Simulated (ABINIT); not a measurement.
**Zero-point renormalisation of the gap of BP (scaled on purpose to 0.96 of the tabulated volume) by perturbation theory**

Aim: the zero-point and thermal shift of the gap of BP (scaled on purpose to 0.96 of the tabulated volume) in non-adiabatic Allen–Heine–Cardona theory.

Method: DFT LDA, scalar-relativistic, plane waves, PseudoDojo norm-conserving pseudopotentials, in ABINIT 10.8.3.

### 1. The structure

Symmetry: F-43m, No. 216, cubic system. Conventional cell: a = 4.477 Å, b = 4.477 Å, c = 4.477 Å, α = 90.00°, β = 90.00°, γ = 90.00°. Nearest to B lie 4 P at 1.94 Å. Nearest to P lie 4 B at 1.94 Å. Farther neighbours are not listed.

### 2. Ground state

The ground state, with its potential written out for the Sternheimer part of the self-energy.

gs.abi

```
# ground state
tolvrs 1.0d-16
prtden 1
prtwf 1

# basis, mesh and filling
ecut 38.0
ngkpt 8 8 8
nshiftk 1
shiftk 0.0 0.0 0.0
istwfk *1
occopt 1
nband 4
nstep 100
diemac 9.0
prtebands 0
prtgsr 0

# cell and atoms
acell 3*1.0 Angstrom
rprim 
    -2.238334079 0.0 2.238334079
    0.0 2.238334079 2.238334079
    -2.238334079 2.238334079 0.0
ntypat 2
znucl 5 15
natom 2
typat 1 2
xred 
    0.0 0.0 0.0
    0.25 0.25 0.25
pp_dirpath "./pseudo"
pseudos "B.upf, P.upf"

prtpot 1
```

Run with:

```sh
OMP_NUM_THREADS=1 mpirun -n 4 abinit gs.abi > gs.log
```

Numbers of over 12 decimals in the logs are rounded to 6 here.

Log:

```text
- input  file    -> gs.abi
- output file    -> gs.abo
- root for input  files -> gsi
- root for output files -> gso

 Symmetries : space group F-4 3 m (#216); Bravais cF (face-center cubic)
================================================================================
 Values of the parameters that define the memory need of the present run
     intxc =       0    ionmov =       0      iscf =       7    lmnmax =       6
     lnmax =       6     mgfft =      36  mpssoang =       3    mqgrid =    3001
[...]
0.04688    0.09375    0.04688    0.02344    0.01172
           xangst      0.0000000000E+00  0.0000000000E+00  0.0000000000E+00
[...]
xcart      0.0000000000E+00  0.0000000000E+00  0.0000000000E+00
                      -2.1149191938E+00  2.1149191938E+00  2.1149191938E+00
             xred      0.0000000000E+00  0.0000000000E+00  0.0000000000E+00
                       2.5000000000E-01  2.5000000000E-01  2.5000000000E-01
            znucl        5.00000   15.00000

================================================================================
[key lines of the parts left out:]
pressure_GPa:   1.2141E+00
```

The job ended after 4.1 s (4 MPI ranks of Arm Neoverse V1, shared host; peak memory 0.07 GiB).

This step gave:

```
free energy     : -270.6419 eV
volume per atom : 11.21 Å³
pressure        : 1.214 GPa
```

The run ends at a pressure of 1.21 GPa.

### 3. Linear response on the coarse mesh

Phonons and first-order potentials on the 4×4×4 mesh, with the field response for the long-range dipole terms.

dfpt.abi

```
ndtset 9

# common to the responses
getwfk_filepath "gso_WFK"
nqpt 1
kptopt 3
rfphon 1
rfatpol 1 2
rfdir 1 1 1
tolvrs 1.0d-08
prtpot 1
prtwf 0
prepgkk 0

# d/dk
qpt1 0.0 0.0 0.0
kptopt1 2
rfphon1 0
rfelfd1 2
iscf1 -3
tolvrs1 0.0
tolwfr1 1.0d-18
prtwf1 1
prtpot1 0

# zone centre: displacements and field
qpt2 0.0 0.0 0.0
kptopt2 2
rfelfd2 3
getddk2 1

# the other wavevectors
qpt3 0.25 0.0 0.0
qpt4 0.5 0.0 0.0
qpt5 0.25 0.25 0.0
qpt6 0.5 0.25 0.0
qpt7 -0.25 0.25 0.0
qpt8 0.5 0.5 0.0
qpt9 -0.25 0.5 0.25
getwfq_filepath3 "gso_WFK"
getwfq_filepath4 "gso_WFK"
getwfq_filepath5 "gso_WFK"
getwfq_filepath6 "gso_WFK"
getwfq_filepath7 "gso_WFK"
getwfq_filepath8 "gso_WFK"
getwfq_filepath9 "gso_WFK"

# basis, mesh and filling
ecut 38.0
ngkpt 8 8 8
nshiftk 1
shiftk 0.0 0.0 0.0
istwfk *1
occopt 1
nband 4
nstep 100
diemac 9.0
prtebands 0
prtgsr 0

# cell and atoms
acell 3*1.0 Angstrom
rprim 
    -2.238334079 0.0 2.238334079
    0.0 2.238334079 2.238334079
    -2.238334079 2.238334079 0.0
ntypat 2
znucl 5 15
natom 2
typat 1 2
xred 
    0.0 0.0 0.0
    0.25 0.25 0.25
pp_dirpath "./pseudo"
pseudos "B.upf, P.upf"
```

Run with:

```sh
OMP_NUM_THREADS=1 mpirun -n 4 abinit dfpt.abi > dfpt.log
```

Log:

```text
- input  file    -> dfpt.abi
- output file    -> dfpt.abo
- root for input  files -> dfpti
- root for output files -> dfpto

 DATASET    1 : space group F-4 3 m (#216); Bravais cF (face-center cubic)
================================================================================
 Values of the parameters that define the memory need for DATASET  1 (RF).
     intxc =       0      iscf =      -3    lmnmax =       6     lnmax =       6
     mgfft =      36  mpssoang =       3    mqgrid =    3001     natom =       2
[...]
[...]
                       outvars : Printing only first  50 k-points.
           xangst      0.0000000000E+00  0.0000000000E+00  0.0000000000E+00
[...]
xcart      0.0000000000E+00  0.0000000000E+00  0.0000000000E+00
                      -2.1149191938E+00  2.1149191938E+00  2.1149191938E+00
             xred      0.0000000000E+00  0.0000000000E+00  0.0000000000E+00
                       2.5000000000E-01  2.5000000000E-01  2.5000000000E-01
            znucl        5.00000   15.00000

================================================================================
```

The job ended after 14 min (4 MPI ranks; peak memory 0.13 GiB).

ε∞:

```
9.46 0.00 0.00
0.00 9.46 0.00
0.00 0.00 9.46
```

The ε∞ is isotropic, 9.46.

### 4. Bands for the sum, k-mesh 4×4×4

The sum over wavevectors needs wavefunctions at k + q, with a few empty bands.

nscf4_14.abi

```
# bands on the mesh of the sum
iscf -2
getden_filepath "gso_DEN"
tolwfr 1.0d-16
nbdbuf 4
prtwf 1

# basis, mesh and filling
ecut 38.0
ngkpt 4 4 4
nshiftk 1
shiftk 0.0 0.0 0.0
istwfk *1
occopt 1
nband 18
nstep 100
diemac 9.0
prtebands 0
prtgsr 0

# cell and atoms
acell 3*1.0 Angstrom
rprim 
    -2.238334079 0.0 2.238334079
    0.0 2.238334079 2.238334079
    -2.238334079 2.238334079 0.0
ntypat 2
znucl 5 15
natom 2
typat 1 2
xred 
    0.0 0.0 0.0
    0.25 0.25 0.25
pp_dirpath "./pseudo"
pseudos "B.upf, P.upf"
```

Run with:

```sh
OMP_NUM_THREADS=1 mpirun -n 4 abinit nscf4_14.abi > nscf4_14.log
```

Log:

```text
- input  file    -> nscf4_14.abi
- output file    -> nscf4_14.abo
- root for input  files -> nscf4_14i
- root for output files -> nscf4_14o

 Symmetries : space group F-4 3 m (#216); Bravais cF (face-center cubic)
================================================================================
 Values of the parameters that define the memory need of the present run
     intxc =       0    ionmov =       0      iscf =      -2    lmnmax =       6
     lnmax =       6     mgfft =      36  mpssoang =       3    mqgrid =    3001
[...]
typat      1  2
              wtk        0.01563    0.12500    0.06250    0.09375    0.37500    0.18750
                         0.04688    0.09375
           xangst      0.0000000000E+00  0.0000000000E+00  0.0000000000E+00
[...]
xcart      0.0000000000E+00  0.0000000000E+00  0.0000000000E+00
                      -2.1149191938E+00  2.1149191938E+00  2.1149191938E+00
             xred      0.0000000000E+00  0.0000000000E+00  0.0000000000E+00
                       2.5000000000E-01  2.5000000000E-01  2.5000000000E-01
            znucl        5.00000   15.00000

================================================================================
```

Wall time 3.5 s (4 MPI ranks); peak memory 0.07 GiB.

Numbers from this step:

```
gap on the mesh of this run : 1.246 eV
```

### 5. Self-energy, k-mesh 4×4×4, fine mesh 4×4×4

The Fan–Migdal and Debye–Waller terms at the band edges. High empty bands enter by the Sternheimer equation, and the divergence of polar coupling at the zone centre is integrated analytically.

eph_q4.abi

```
# electron-phonon self-energy
optdriver 7
eph_task 4
getddb_filepath "merged_DDB"
getdvdb_filepath "merged_DVDB"
getwfk_filepath "nscf4_14o_WFK"
getpot_filepath "gso_POT"
ddb_ngqpt 4 4 4
eph_ngqpt_fine 4 4 4
eph_stern 1
eph_intmeth 1
zcut 0.01 eV
tmesh 0.0 100.0 9
gw_qprange 0
symsigma 1
eph_frohl_ntheta 12
nfreqsp 241
freqspmax 2.4 eV
prtphdos 0
mixprec 1
boxcutmin 1.1
tolwfr 1.0d-14

# basis, mesh and filling
ecut 38.0
ngkpt 4 4 4
nshiftk 1
shiftk 0.0 0.0 0.0
istwfk *1
occopt 1
nband 14
nstep 100
diemac 9.0
prtebands 0
prtgsr 0

# cell and atoms
acell 3*1.0 Angstrom
rprim 
    -2.238334079 0.0 2.238334079
    0.0 2.238334079 2.238334079
    -2.238334079 2.238334079 0.0
ntypat 2
znucl 5 15
natom 2
typat 1 2
xred 
    0.0 0.0 0.0
    0.25 0.25 0.25
pp_dirpath "./pseudo"
pseudos "B.upf, P.upf"
```

mrgddb.in

```
merged_DDB
merged
8
dfpto_DS2_DDB
dfpto_DS3_DDB
dfpto_DS4_DDB
dfpto_DS5_DDB
dfpto_DS6_DDB
dfpto_DS7_DDB
dfpto_DS8_DDB
dfpto_DS9_DDB
```

mrgdv.in

```
merged_DVDB
merged
28
dfpto_DS2_POT1
dfpto_DS2_POT4
dfpto_DS3_POT1
dfpto_DS3_POT2
dfpto_DS3_POT4
dfpto_DS3_POT5
dfpto_DS4_POT1
dfpto_DS4_POT2
dfpto_DS4_POT4
dfpto_DS4_POT5
dfpto_DS5_POT1
dfpto_DS5_POT4
dfpto_DS6_POT1
dfpto_DS6_POT2
dfpto_DS6_POT3
dfpto_DS6_POT4
dfpto_DS6_POT5
dfpto_DS6_POT6
dfpto_DS7_POT1
dfpto_DS7_POT3
dfpto_DS7_POT4
dfpto_DS7_POT6
dfpto_DS8_POT1
dfpto_DS8_POT4
dfpto_DS9_POT1
dfpto_DS9_POT2
dfpto_DS9_POT4
dfpto_DS9_POT5
```

Run with:

```sh
OMP_NUM_THREADS=1 mpirun -n 4 abinit eph_q4.abi > eph_q4.log
```

Log:

```text
- input  file    -> eph_q4.abi
- output file    -> eph_q4.abo
- root for input  files -> eph_q4i
- root for output files -> eph_q4o

 Symmetries : space group F-4 3 m (#216); Bravais cF (face-center cubic)
================================================================================
 Values of the parameters that define the memory need of the present run
     intxc =       0    ionmov =       0      iscf =       7    lmnmax =       6
     lnmax =       6     mgfft =      20  mpssoang =       3    mqgrid =    3001
[...]
tolwfr      1.00000000E-14
            tmesh      0.00000000E+00  1.00000000E+02  9.00000000E+00
            typat      1  2
           xangst      0.0000000000E+00  0.0000000000E+00  0.0000000000E+00
[...]
xcart      0.0000000000E+00  0.0000000000E+00  0.0000000000E+00
                      -2.1149191938E+00  2.1149191938E+00  2.1149191938E+00
             xred      0.0000000000E+00  0.0000000000E+00  0.0000000000E+00
                       2.5000000000E-01  2.5000000000E-01  2.5000000000E-01
             zcut      3.67493222E-04 Hartree
            znucl        5.00000   15.00000

================================================================================
```

Elapsed: 4.6 s, on 4 MPI ranks; peak memory 0.08 GiB; 18 s of CPU time.

Bands 1 to 4 are filled. Self energy, by row:

```csv
T (K),k1,k2,k3,band,E_KS (eV),E_QP (eV),E_QP - E_KS (eV),Re Sigma(E_KS) (eV),Im Sigma(E_KS) (eV),Z,Fan-Migdal (eV),Debye-Waller (eV)
0,0,0,0,2,7.743,7.778,0.035,0.053,0,0.664,-0.719,0.772
0,0,0,0,3,7.743,7.778,0.035,0.053,0,0.664,-0.719,0.772
0,0,0,0,4,7.743,7.778,0.035,0.053,0,0.664,-0.719,0.772
0,0,0,0,5,11.2,11.16,-0.035,-0.046,-0.001,0.763,-0.465,0.419
0,0,0,0,6,11.2,11.16,-0.035,-0.046,-0.001,0.763,-0.465,0.419
0,0,0,0,7,11.2,11.16,-0.035,-0.046,-0.001,0.763,-0.465,0.419
300,0,0,0,2,7.743,7.781,0.038,0.058,-0.001,0.651,-0.978,1.036
300,0,0,0,3,7.743,7.781,0.038,0.058,-0.001,0.651,-0.978,1.036
300,0,0,0,4,7.743,7.781,0.038,0.058,-0.001,0.651,-0.978,1.036
300,0,0,0,5,11.2,11.16,-0.037,-0.049,-0.001,0.747,-0.633,0.584
300,0,0,0,6,11.2,11.16,-0.037,-0.049,-0.001,0.747,-0.633,0.584
300,0,0,0,7,11.2,11.16,-0.037,-0.049,-0.001,0.747,-0.633,0.584
600,0,0,0,2,7.743,7.789,0.046,0.079,-0.001,0.59,-1.553,1.631
600,0,0,0,3,7.743,7.789,0.046,0.079,-0.001,0.59,-1.553,1.631
600,0,0,0,4,7.743,7.789,0.046,0.079,-0.001,0.59,-1.553,1.631
600,0,0,0,5,11.2,11.15,-0.045,-0.066,-0.002,0.684,-1.01,0.944
600,0,0,0,6,11.2,11.15,-0.045,-0.066,-0.002,0.684,-1.01,0.944
600,0,0,0,7,11.2,11.15,-0.045,-0.066,-0.002,0.684,-1.01,0.944
0,0.5,0.5,0,3,3.493,3.504,0.011,0.012,-0.001,0.854,-0.475,0.488
0,0.5,0.5,0,4,3.493,3.504,0.011,0.012,-0.001,0.854,-0.475,0.488
0,0.5,0.5,0,5,8.988,8.942,-0.046,-0.062,-0.003,0.754,-0.15,0.088
300,0.5,0.5,0,3,3.493,3.512,0.019,0.023,-0.002,0.837,-0.635,0.658
300,0.5,0.5,0,4,3.493,3.512,0.019,0.023,-0.002,0.837,-0.635,0.658
300,0.5,0.5,0,5,8.988,8.939,-0.049,-0.068,-0.004,0.722,-0.2,0.133
600,0.5,0.5,0,3,3.493,3.524,0.031,0.04,-0.003,0.782,-1,1.04
600,0.5,0.5,0,4,3.493,3.524,0.031,0.04,-0.003,0.782,-1,1.04
600,0.5,0.5,0,5,8.988,8.933,-0.055,-0.088,-0.006,0.629,-0.313,0.225
```

Non-adiabatic Allen-Heine-Cardona theory, fixed cell. Shift of the fundamental gap, on the mass shell against temperature:

```
temperature (K)  shift of the fundamental gap, on the mass shell (meV)
              0                                                   -115
            100                                                   -115
            200                                                   -118
            300                                                   -126
            400                                                   -137
            500                                                   -151
            600                                                   -167
            700                                                   -183
            800                                                   -201
```

### 6. Self-energy, k-mesh 8×8×8, fine mesh 8×8×8

A denser mesh for the sum, with the potentials interpolated from the coarse one.

eph_q8.abi, as its differences from eph_q4.abi of step 5:

```diff
@@ -5,6 +5,6 @@
 getdvdb_filepath "merged_DVDB"
-getwfk_filepath "nscf4_14o_WFK"
+getwfk_filepath "nscf8_14o_WFK"
 getpot_filepath "gso_POT"
 ddb_ngqpt 4 4 4
-eph_ngqpt_fine 4 4 4
+eph_ngqpt_fine 8 8 8
 eph_stern 1
@@ -25,3 +25,3 @@
 ecut 38.0
-ngkpt 4 4 4
+ngkpt 8 8 8
 nshiftk 1
```

Run with:

```sh
OMP_NUM_THREADS=1 mpirun -n 4 abinit eph_q8.abi > eph_q8.log
```

Log:

```text
- input  file    -> eph_q8.abi
- output file    -> eph_q8.abo
- root for input  files -> eph_q8i
- root for output files -> eph_q8o

 Symmetries : space group F-4 3 m (#216); Bravais cF (face-center cubic)
================================================================================
 Values of the parameters that define the memory need of the present run
     intxc =       0    ionmov =       0      iscf =       7    lmnmax =       6
     lnmax =       6     mgfft =      20  mpssoang =       3    mqgrid =    3001
[...]
tolwfr      1.00000000E-14
            tmesh      0.00000000E+00  1.00000000E+02  9.00000000E+00
            typat      1  2
           xangst      0.0000000000E+00  0.0000000000E+00  0.0000000000E+00
[...]
xcart      0.0000000000E+00  0.0000000000E+00  0.0000000000E+00
                      -2.1149191938E+00  2.1149191938E+00  2.1149191938E+00
             xred      0.0000000000E+00  0.0000000000E+00  0.0000000000E+00
                       2.5000000000E-01  2.5000000000E-01  2.5000000000E-01
             zcut      3.67493222E-04 Hartree
            znucl        5.00000   15.00000

================================================================================
```

The job ended after 11 s (4 MPI ranks; peak memory 0.09 GiB).

Bands 1 to 4 are filled; E_QP and Z are left blank where the level sits near a pole and the linearised equation fails. Self energy, by row:

```
T (K)     k1     k2  k3  band  E_KS (eV)  E_QP (eV)  E_QP - E_KS (eV)  Re Sigma(E_KS) (eV)  Im Sigma(E_KS) (eV)      Z  Fan-Migdal (eV)  Debye-Waller (eV)
    0      0      0   0     2      7.743      7.794             0.051                0.057               -0.001  0.897            -0.73              0.787
    0      0      0   0     3      7.743      7.794             0.051                0.057               -0.001  0.897            -0.73              0.787
    0      0      0   0     4      7.743      7.794             0.051                0.057               -0.001  0.897            -0.73              0.787
    0      0      0   0     5       11.2          -                 -               -0.077               -0.016      -           -0.505              0.427
    0      0      0   0     6       11.2          -                 -               -0.077               -0.016      -           -0.505              0.427
    0      0      0   0     7       11.2          -                 -               -0.077               -0.016      -           -0.505              0.427
  300      0      0   0     2      7.743        7.8             0.058                0.065               -0.001  0.884           -1.026              1.091
  300      0      0   0     3      7.743        7.8             0.058                0.065               -0.001  0.884           -1.026              1.091
  300      0      0   0     4      7.743        7.8             0.058                0.065               -0.001  0.884           -1.026              1.091
  300      0      0   0     5       11.2          -                 -               -0.094                -0.03      -           -0.711              0.618
  300      0      0   0     6       11.2          -                 -               -0.094                -0.03      -           -0.711              0.618
  300      0      0   0     7       11.2          -                 -               -0.094                -0.03      -           -0.711              0.618
  600      0      0   0     2      7.743       7.82             0.078                0.092               -0.001  0.842           -1.648               1.74
  600      0      0   0     3      7.743       7.82             0.078                0.092               -0.001  0.842           -1.648               1.74
  600      0      0   0     4      7.743       7.82             0.078                0.092               -0.001  0.842           -1.648               1.74
  600      0      0   0     5       11.2          -                 -               -0.149                -0.09      -           -1.159               1.01
  600      0      0   0     6       11.2          -                 -               -0.149                -0.09      -           -1.159               1.01
  600      0      0   0     7       11.2          -                 -               -0.149                -0.09      -           -1.159               1.01
    0  0.375  0.375   0     3      3.857          -                 -                 0.01               -0.119      -           -0.499              0.509
    0  0.375  0.375   0     4      3.857          -                 -                 0.01               -0.119      -           -0.499              0.509
    0  0.375  0.375   0     5      8.932      8.886            -0.046               -0.051               -0.001   0.91           -0.271               0.22
  300  0.375  0.375   0     3      3.857          -                 -                0.015               -0.144      -           -0.696              0.711
  300  0.375  0.375   0     4      3.857          -                 -                0.015               -0.144      -           -0.696              0.711
  300  0.375  0.375   0     5      8.932      8.881            -0.051               -0.057               -0.002  0.892           -0.378              0.322
  600  0.375  0.375   0     3      3.857          -                 -                0.016                -0.21      -           -1.122              1.138
  600  0.375  0.375   0     4      3.857          -                 -                0.016                -0.21      -           -1.122              1.138
  600  0.375  0.375   0     5      8.932      8.865            -0.067               -0.077               -0.005  0.866           -0.606              0.529
```

Non-adiabatic Allen-Heine-Cardona theory, fixed cell. Table of shift of the fundamental gap, on the mass shell by temperature:

| temperature (K) | shift of the fundamental gap, on the mass shell (meV) |
| --- | --- |
| 0 | -108 |
| 100 | -108 |
| 200 | -113 |
| 300 | -122 |
| 400 | -135 |
| 500 | -151 |
| 600 | -169 |
| 700 | -188 |
| 800 | -209 |

On the mass shell the zero-point shift moves by +7 meV from the mesh before. The band edge has moved to another point of the mesh, so part of the change comes from another state.

(Continued in part 2 of 2.)

[Launcher and loader lines and one remark on files are left out of these logs.]

[Logs are printed without paths, hosts, clocks, repeated set-up lines and the standing remarks that a program may print on its own settings, such as how far it seeks lower states.]

[Hosts, paths, dates, database ids (printed as entryN), source tags and the programs' standing remarks are cut or masked in the printed files.]
